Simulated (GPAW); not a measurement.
Consider B on a As site (antisite) in BAs.

```cif
data_structure
_symmetry_space_group_name_H-M 'P 1'
_symmetry_Int_Tables_number 1
_cell_length_a 6.7557
_cell_length_b 6.7557
_cell_length_c 6.7557
_cell_angle_alpha 60.000
_cell_angle_beta 60.000
_cell_angle_gamma 60.000
_cell_volume 218.02
loop_
_atom_site_label
_atom_site_type_symbol
_atom_site_fract_x
_atom_site_fract_y
_atom_site_fract_z
_atom_site_occupancy
B1 B 0.37500 0.37500 0.37500 1
As2 As 0.37585 0.37585 0.87415 1
As3 As 0.37585 0.87415 0.37585 1
As4 As 0.87415 0.37585 0.37585 1
As5 As 0.37585 0.87415 0.87415 1
As6 As 0.87415 0.37585 0.87415 1
As7 As 0.87415 0.87415 0.37585 1
As8 As 0.87500 0.87500 0.87500 1
B9 B 0.00054 0.00054 0.00054 1
B10 B 0.00054 0.00054 0.49837 1
B11 B 0.00054 0.49837 0.00054 1
B12 B 0.49837 0.00054 0.00054 1
B13 B 0.03705 0.48765 0.48765 1
B14 B 0.48765 0.03705 0.48765 1
B15 B 0.48765 0.48765 0.03705 1
B16 B 0.48765 0.48765 0.48765 1
```

Absorber: atom 1, with 4 B at 1.86 Å (tetrahedral; the defect atom itself). Method: GPAW, PBE, excited-electron core hole (neutral cell), 16-atom cell with 6.8 Å between holes, 5×5×5 k points, dipole transitions, Gaussian full width 0.9 eV up to 4 eV, rising linearly to 3.5 eV at 25 eV.

**Question.** Predict the near-edge structure at the B K edge.

Main maxima up to 24 eV above the zero (height): 0.3 eV (0.22), 5.5 eV (2.03), 9.5 eV (2.53) and 14.3 eV (1.41). A K edge sees empty p states on the absorber. The total-energy difference is 191.79 eV. One term is added: -5.59 eV, since the hole is spin-paired here and a spin-polarised one costs that much less in the free atom (computed apart). The photon energy is then 186.20 eV. The functional leaves an error of a few eV in such absolute values.

The B K spectrum (energy from the lowest empty level; intensity scaled to a mean of 1 over the first 20 eV):

| E (eV) | intensity |
| --- | --- |
| -2.0 | 0.00 |
| -1.5 | 0.00 |
| -1.0 | 0.00 |
| -0.5 | 0.06 |
| 0.0 | 0.19 |
| 0.5 | 0.21 |
| 1.0 | 0.07 |
| 1.5 | 0.01 |
| 2.0 | 0.02 |
| 2.5 | 0.10 |
| 3.0 | 0.34 |
| 3.5 | 0.72 |
| 4.0 | 0.94 |
| 4.5 | 1.17 |
| 5.0 | 1.75 |
| 5.5 | 2.03 |
| 6.0 | 1.75 |
| 6.5 | 1.31 |
| 7.0 | 0.96 |
| 7.5 | 0.82 |
| 8.0 | 0.96 |
| 8.5 | 1.46 |
| 9.0 | 2.16 |
| 9.5 | 2.53 |
| 10.0 | 2.31 |
| 10.5 | 1.82 |
| 11.0 | 1.42 |
| 11.5 | 1.21 |
| 12.0 | 1.14 |
| 12.5 | 1.18 |
| 13.0 | 1.27 |
| 13.5 | 1.35 |
| 14.0 | 1.40 |
| 14.5 | 1.40 |
| 15.0 | 1.32 |
| 15.5 | 1.13 |
| 16.0 | 0.89 |
| 16.5 | 0.66 |
| 17.0 | 0.47 |
| 17.5 | 0.34 |
| 18.0 | 0.26 |
| 18.5 | 0.22 |
| 19.0 | 0.23 |
| 19.5 | 0.26 |
| 20.0 | 0.30 |
| 20.5 | 0.36 |
| 21.0 | 0.41 |
| 21.5 | 0.47 |
| 22.0 | 0.52 |
| 22.5 | 0.56 |
| 23.0 | 0.59 |
| 23.5 | 0.61 |
| 24.0 | 0.62 |
| 24.5 | 0.63 |
| 25.0 | 0.63 |

The cell shows no gap over 0.35 eV; the host's own band filling, the defect's levels or the functional may be the cause. The first peak sits at the Fermi energy, where the partly filled level is cut, so its height is uncertain. In so small a cell the defects form an ordered array, and no site is far from one. The mesh is coarse (0.23 Å⁻¹ between points), so small maxima may be mesh ripples.

Run times and hardware (GPAW, PBE, B9As7, 16 atoms, cutoff 400 eV), all on 4 MPI ranks of Arm Neoverse V1, shared host:

| run | k-mesh | spectrum's k-mesh | empty bands | core hole | wall time |
| --- | --- | --- | --- | --- | --- |
| SCF | 5×5×5 | – | – | – | 28 s |
| core-level spectrum | 4×4×4 | 5×5×5 | 104 | XCH | 89 s |

[Banner, clock and machine lines of the logs are left out without a mark of their own.]

[Logs are printed without paths, hosts, clocks, repeated set-up lines and the standing remarks that a program may print on its own settings, such as how far it seeks lower states.]

[Hosts, paths, dates, database ids (printed as entryN), source tags and the programs' standing remarks are cut or masked in the printed files.]

[Lists of maxima count a maximum above −3 eV only where it reaches 4 % of the highest in the window and stands out from its surroundings by 2 % of it (1.5 % where it reaches 55 %); shoulders and weaker maxima are passed over, and of the rest the first, up to two pre-edge ones and the few strongest are named.]
